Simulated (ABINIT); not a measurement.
# AlAs (F-43m): a self-consistent loop beyond G0W0, cycle by cycle, part 3 of 3

Wanted: G0W0 and self-consistent gaps of AlAs (F-43m), with the cost of the cycles.

ABINIT 10.8.3; LDA and many-body steps on it, plane waves. Known limits of the many-body steps: not at the basis limit; exchange with frozen shells missing; no spin-orbit coupling; coarse k mesh.

So far. Step 11 (evGW, cycle 1): Against G0W0 in ABINIT (4×4×4 mesh, 39 bands, screening to 106.1 eV, Godby-Needs plasmon pole), the gap moves by +0.281 eV. Step 14 (evGW, cycle 2): Against the cycle before, the gap moves by +0.018 eV.

### 15. Screening, 4×4×4 mesh, 39 bands, screening to 106.1 eV

This step: RPA screening on LDA, plane waves, norm-conserving pseudopotentials.

Contents of run.abi:

```
acell 3*1.0 Angstrom
rprim 
  0.000000000000 2.830400000000 2.830400000000
  2.830400000000 0.000000000000 2.830400000000
  2.830400000000 2.830400000000 -0.000000000000
ntypat 2
znucl 13 33
natom 2
typat 1 2
xred 
  0.000000000000 0.000000000000 0.000000000000
  0.250000000000 0.250000000000 0.250000000000
pp_dirpath "pseudos"
pseudos "Al.upf, As.upf"
ecut 34
ngkpt 4 4 4
nshiftk 1
shiftk 0 0 0
kptopt 1
chksymbreak 0
istwfk *1
occopt 1
irdwfk 1
optdriver 3
nband 39
ecuteps 3.9
inclvkb 2
awtr 1
symchi 1
gwcalctyp 10
mbpt_sciss 1.338 eV
nqptdm 1
qptdm 
  0 0 0
indata_prefix "in"
outdata_prefix "out"
tmpdata_prefix "tmp"
```

On the command line:

```sh
OMP_NUM_THREADS=1 mpirun -n 4 abinit run.abi > log
```

Numbers of over 12 decimals in the logs are rounded to 6 here.

The log of the run:

```text
.Version 10.8.3 of ABINIT. v10.8.2 released Aug 2026.

 Symmetries : space group F-4 3 m (#216); Bravais cF (face-center cubic)
[... echo of the input left out ...]
== DATASET  1 ==================================================================
-   mpi_nproc: 4, omp_nthreads: 1 (-1 if OMP is not activated)

--- !DatasetInfo
iteration_state: {dtset: 1, }
dimensions: {natom: 2, nkpt: 8, mband: 39, nsppol: 1, nspinor: 1, nspden: 1, mpw: 2914, }
cutoff_energies: {ecut:  34.0, pawecutdg:  -1.0, }
[...]
[... chi0 elements left out ...]
 For q-point:  0.000010 0.000020 0.000030
  dielectric constant =  11.6962
  dielectric constant without local fields =  12.8938

  Average fulfillment of the sum rule on Im[epsilon] for q-point    1 :     40.07  [%]
[... wings left out ...]
== END DATASET(S) ==============================================================
================================================================================

 -outvars: echo values of variables after computation  --------
           etotal      0.0000000000E+00
            nband          39
             nkpt           8
          spgroup         216
 [... the other variables as echoed above ...]

 Calculation completed.
```

Run time: 2.8 s. Hardware: 4 MPI ranks of Arm Neoverse V2, shared host; peak memory 0.13 GiB; 11 s of CPU time.

This step gave:

```yaml
eps_infinity_with_local_fields_on_this_mesh_along_the_program_s_q_direction: 11.70
the_same_without_local_fields: 12.89
plasma_frequency: 23.39 eV
plane_waves_in_the_screening_matrix: 113
```

This screening uses the functional's bands under a rigid shift, the mean opening of the cycle before.

### 16. Screening, 4×4×4 mesh, 39 bands, screening to 106.1 eV

This step: RPA screening on LDA from quasiparticle energies, plane waves, norm-conserving pseudopotentials.

run.abi, as its differences from that of step 15:

```diff
@@ -29,7 +29,13 @@
 symchi 1
+irdqps 1
 gwcalctyp 10
-mbpt_sciss 1.338 eV
-nqptdm 1
+nqptdm 7
 qptdm 
-  0 0 0
+  0.2500000000 0.0000000000 0.0000000000
+  0.5000000000 0.0000000000 0.0000000000
+  0.2500000000 0.2500000000 0.0000000000
+  0.5000000000 0.2500000000 0.0000000000
+  -0.2500000000 0.2500000000 0.0000000000
+  0.5000000000 0.5000000000 0.0000000000
+  -0.2500000000 0.5000000000 0.2500000000
 indata_prefix "in"
```

Contents of mrgscr.stdin:

```
2
merged
q0_SCR
out_SCR
1
```

On the command line:

```sh
OMP_NUM_THREADS=1 mpirun -n 4 abinit run.abi > log; mrgscr < mrgscr.stdin
```

The log of the run:

```text
.Version 10.8.3 of ABINIT. v10.8.2 released Aug 2026.

 Symmetries : space group F-4 3 m (#216); Bravais cF (face-center cubic)
[... echo of the input left out ...]
== DATASET  1 ==================================================================
-   mpi_nproc: 4, omp_nthreads: 1 (-1 if OMP is not activated)

--- !DatasetInfo
iteration_state: {dtset: 1, }
dimensions: {natom: 2, nkpt: 8, mband: 39, nsppol: 1, nspinor: 1, nspden: 1, mpw: 2914, }
cutoff_energies: {ecut:  34.0, pawecutdg:  -1.0, }
[...]
q-point number  1        q = ( 0.250000, 0.000000, 0.000000) [r.l.u.]
--------------------------------------------------------------------------------
[... chi0 elements left out ...]
  Average fulfillment of the sum rule on Im[epsilon] for q-point    2 :     53.81  [%]

--------------------------------------------------------------------------------
  q-point number  2        q = ( 0.500000, 0.000000, 0.000000) [r.l.u.]
--------------------------------------------------------------------------------
[... chi0 elements left out ...]
  Average fulfillment of the sum rule on Im[epsilon] for q-point    3 :     47.00  [%]

 [... 5 further q-points ...]
```

The job ended after 5.3 s (4 MPI ranks; peak memory 0.45 GiB).

Numbers from this step:

* plasma frequency: 23.39 eV
* plane waves in the screening matrix: 113

This screening reads the quasiparticle levels of the cycle before.

### 17. evGW, cycle 3

This step: evGW on LDA, plane waves, norm-conserving pseudopotentials.

run.abi, as its differences from that of step 16:

```diff
@@ -23,12 +23,10 @@
 irdwfk 1
-optdriver 3
+optdriver 4
 nband 39
-ecuteps 3.9
-inclvkb 2
-awtr 1
-symchi 1
-irdqps 1
 gwcalctyp 10
-nqptdm 7
-qptdm 
+ecutsigx 34
+symsigma 1
+nkptgw 8
+kptgw 
+  0.0000000000 0.0000000000 0.0000000000
   0.2500000000 0.0000000000 0.0000000000
@@ -40,2 +38,15 @@
   -0.2500000000 0.5000000000 0.2500000000
+bdgw 
+  1 13
+  1 13
+  1 13
+  1 13
+  1 13
+  1 13
+  1 13
+  1 13
+ecuteps 3.9
+irdscr 1
+ppmodel 1
+irdqps 1
 indata_prefix "in"
```

On the command line:

```sh
OMP_NUM_THREADS=1 mpirun -n 4 abinit run.abi > log
```

The log of the run:

```text
.Version 10.8.3 of ABINIT. v10.8.2 released Aug 2026.

 Symmetries : space group F-4 3 m (#216); Bravais cF (face-center cubic)
[... echo of the input left out ...]
== DATASET  1 ==================================================================
-   mpi_nproc: 4, omp_nthreads: 1 (-1 if OMP is not activated)

--- !DatasetInfo
iteration_state: {dtset: 1, }
dimensions: {natom: 2, nkpt: 8, mband: 39, nsppol: 1, nspinor: 1, nspden: 1, mpw: 2914, }
cutoff_energies: {ecut:  34.0, pawecutdg:  -1.0, }
[...]
.  kptgw no:  3; Maximum DeltaE = (  -0.017   0.042) for band index:  2
[...]
.  kptgw no:  7; Maximum DeltaE = (   0.084   0.038) for band index:  1
.  kptgw no:  8; Maximum DeltaE = (  -0.004   0.081) for band index:  5

== END DATASET(S) ==============================================================
================================================================================

 -outvars: echo values of variables after computation  --------
           etotal      0.0000000000E+00
            nband          39
             nkpt           8
          spgroup         216
 [... the other variables as echoed above ...]

 Calculation completed.
```

Run time: 20 s. Hardware: 4 MPI ranks; peak memory 0.87 GiB.

Numbers from this step:

```
quasiparticle gap on the mesh                         : 2.500 eV
gap of the density functional on the mesh             : 1.351 eV
k of the valence top                                  : 0, 0, 0
k of the conduction bottom                            : 0.5, 0.5, 0
least direct quasiparticle gap on the computed points : 3.184 eV
```

Against the cycle before, the gap moves by +0.001 eV.

### 18. Side by side

Times are wall times on 4 MPI ranks of Arm Neoverse V2, shared host, good to a factor of about two. A run's time includes the screening step that it read.

```
           run   mesh  bands  screening cutoff (eV)  DFT gap (eV)  gap on the mesh (eV)  direct (eV)  ε∞ used   time
          G0W0  4×4×4     39                  106.1         1.351                 2.200        2.879    15.76  9.1 s
evGW0, cycle 1  4×4×4     39                  106.1         1.351                 2.423        3.158    15.76   26 s
evGW0, cycle 2  4×4×4     39                  106.1         1.351                 2.314        3.000    15.76   26 s
evGW0, cycle 3  4×4×4     39                  106.1         1.351                 2.325        3.019    15.76   26 s
evGW0, cycle 4  4×4×4     39                  106.1         1.351                 2.323        3.016    15.76   26 s
 evGW, cycle 1  4×4×4     39                  106.1         1.351                 2.481        3.167    12.13   28 s
 evGW, cycle 2  4×4×4     39                  106.1         1.351                 2.499        3.183    11.74   28 s
 evGW, cycle 3  4×4×4     39                  106.1         1.351                 2.500        3.184    11.70   28 s
```

### 19. What came out

```json
{
  "G0W0": "2.200 eV",
  "evGW0, cycle 1": "2.423 eV",
  "evGW0, cycle 2": "2.314 eV",
  "evGW0, cycle 3": "2.325 eV",
  "evGW0, cycle 4": "2.323 eV",
  "evGW, cycle 1": "2.481 eV",
  "evGW, cycle 2": "2.499 eV",
  "evGW, cycle 3": "2.500 eV",
  "known limits": "not at the basis limit; exchange with frozen shells missing; no spin-orbit coupling; coarse k mesh"
}
```

Only the bands that the input lists are updated; the others, empty or deep, keep the functional's energies or take a rigid shift. The evGW loop starts from the last levels of evGW0, so its cycles and time come on top of those. evGW0 ends at 2.32 eV, +0.12 eV from G0W0, after 4 cycles that took 80 s beside the first screening; the last moved the gap by 0.002 eV. evGW ends at 2.50 eV, +0.30 eV from G0W0, after 3 cycles that took 85 s beside the first screening; the last moved the gap by 0.001 eV. The first cycle of evGW0 takes the full correction, without the factor Z, so it overshoots the one-shot value. Against experiment, by evGW, cycle 3: the direct gap of 3.18 eV lies +0.17 eV from the measured 3.018 eV (direct, 300 K, quoted 2023). An exciton line or allowed optical edge lies below the quasiparticle gap by the binding energy; a forbidden edge can push the onset above it. These are gaps on the mesh, at modest bands and cutoff. The calculation has static nuclei and no excitons; a measured gap holds zero-point and thermal motion, which mostly lowers it. Bands and cutoff are finite, so the gap is not at the basis limit. The miss can reach some tenths of an eV and take either sign; the mesh is an error of its own. The 4×4×4 mesh is coarse for this cell, which bears on the long-range parts of exchange and screening. The norm-conserving file of at least one element keeps a d shell over frozen s and p shells of the same row. Exchange with those shells is missing from the self-energy, an error of 0.3 to 0.9 eV in cases checked, whose sign depends on which edge lies on those atoms. In the updated screening the q = 0 part is built from Kohn-Sham bands under a rigid shift, the other q from the quasiparticle levels. The many-body steps are scalar-relativistic: spin-orbit coupling is not in them.

[Paths, hosts, dates, memory and timing lines, banners, echoed tables and standing remarks are left out of the program output.]

[Logs are printed without paths, hosts, clocks, repeated set-up lines and the standing remarks that a program may print on its own settings, such as how far it seeks lower states.]

[Runs of the session that timed out or met a known fault of the program may be left out.]

[Hosts, paths, dates, database ids (printed as entryN), source tags and the programs' standing remarks are cut or masked in the printed files.]

[G0W0 gaps are taken among the corrected bands and points alone; a level outside them can change the order at an edge.]

[Where the unnamed code stands beside ABINIT at settings called matched, ABINIT's density can come from a denser mesh and the files from another edition; pairs whose starting gaps differed by over 0.03 eV were left out, so agreement reads better than it is.]
